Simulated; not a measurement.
Entries from a set of simulations; values are calculated unless marked as measured.

### Liquid 1,3,5-triphenylbenzene at 473 K (168 atoms): cheaper and dearer calculations compared

The cell holds 168 atoms: 96 C and 72 H. Its edges and angles: a = 12.548 Å, b = 12.548 Å, c = 12.548 Å, α = 90.0°, β = 90.0°, γ = 90.0°. 4 1,3,5-triphenylbenzene placed at random, at 1.03 g/cm^3; overlaps pushed apart, then 10 ps at 573 K with MMFF94 bonds, angles, torsions, charges and radii (Halgren, J. Comput. Chem. 17, 490 (1996)) in harmonic and 12-6 forms. Snapshot after 20 ps at 473 K and fixed volume.

```yaml
method: Kohn-Sham DFT, PBE+D4, PAW (set soft_2), plane waves (and 3 further levels or steps)
program: unnamed code
settings_of_one_run: cutoff 420 eV, 1×1×1 k-mesh, fixed occupations, threads 4, repeats 1×1×1
cost: 6 runs, 5.5 min in all on 4 threads of Arm Neoverse V1, shared host (the runs of this entry)
notes: One k-point samples the zone, so gaps and level spacings can miss the band edges. The program’s warnings: xc potential rough in thin density. At 168 atoms the run with support functions medium takes roughly 3.1 times the time of plane waves (whose run also made extra analyses, so the like-for-like ratio is larger), in 13 SCF cycles against 10. The highest filled and lowest empty levels differ by 3.29 eV (at Γ alone); a semilocal functional tends to put such gaps too low. In a disordered cell it changes from sample to sample and from frame to frame. The pressure of a single frame lacks the kinetic term.
free_energy_per_atom: -150.2078 eV/atom
pressure: 1.444 GPa
r_m_s_force_component: 1.161 eV/Å
spacing_of_highest_filled_and_lowest_empty_level: 3.292 eV
wall_time_of_the_5_dft_runs: 5.5 min
```

No finished run tests a higher cutoff or a denser k-mesh on its own, so convergence there is open. Of the numerical variants, support functions medium (0.39 %) stays within 1 % of the reference; cutoff 250 eV (20 %) lies over 1 %. Among the changes of functional, dispersion, potentials or spin set against this reference, dispersion D3(BJ)+ATM moves the forces most, by 9.6 meV/Å r.m.s. (0.83 %).

[Logs are printed without paths, hosts, clocks, repeated set-up lines and the standing remarks that a program may print on its own settings, such as how far it seeks lower states.]

[Hosts, paths, dates, database ids (printed as entryN), source tags and the programs' standing remarks are cut or masked in the printed files.]

[The MMFF94 radii named for the starting cell were scaled by 0.96; in molecules described by MMFF94, hydrogen bound to N, O or S took a small fixed 12-6 site in their place.]
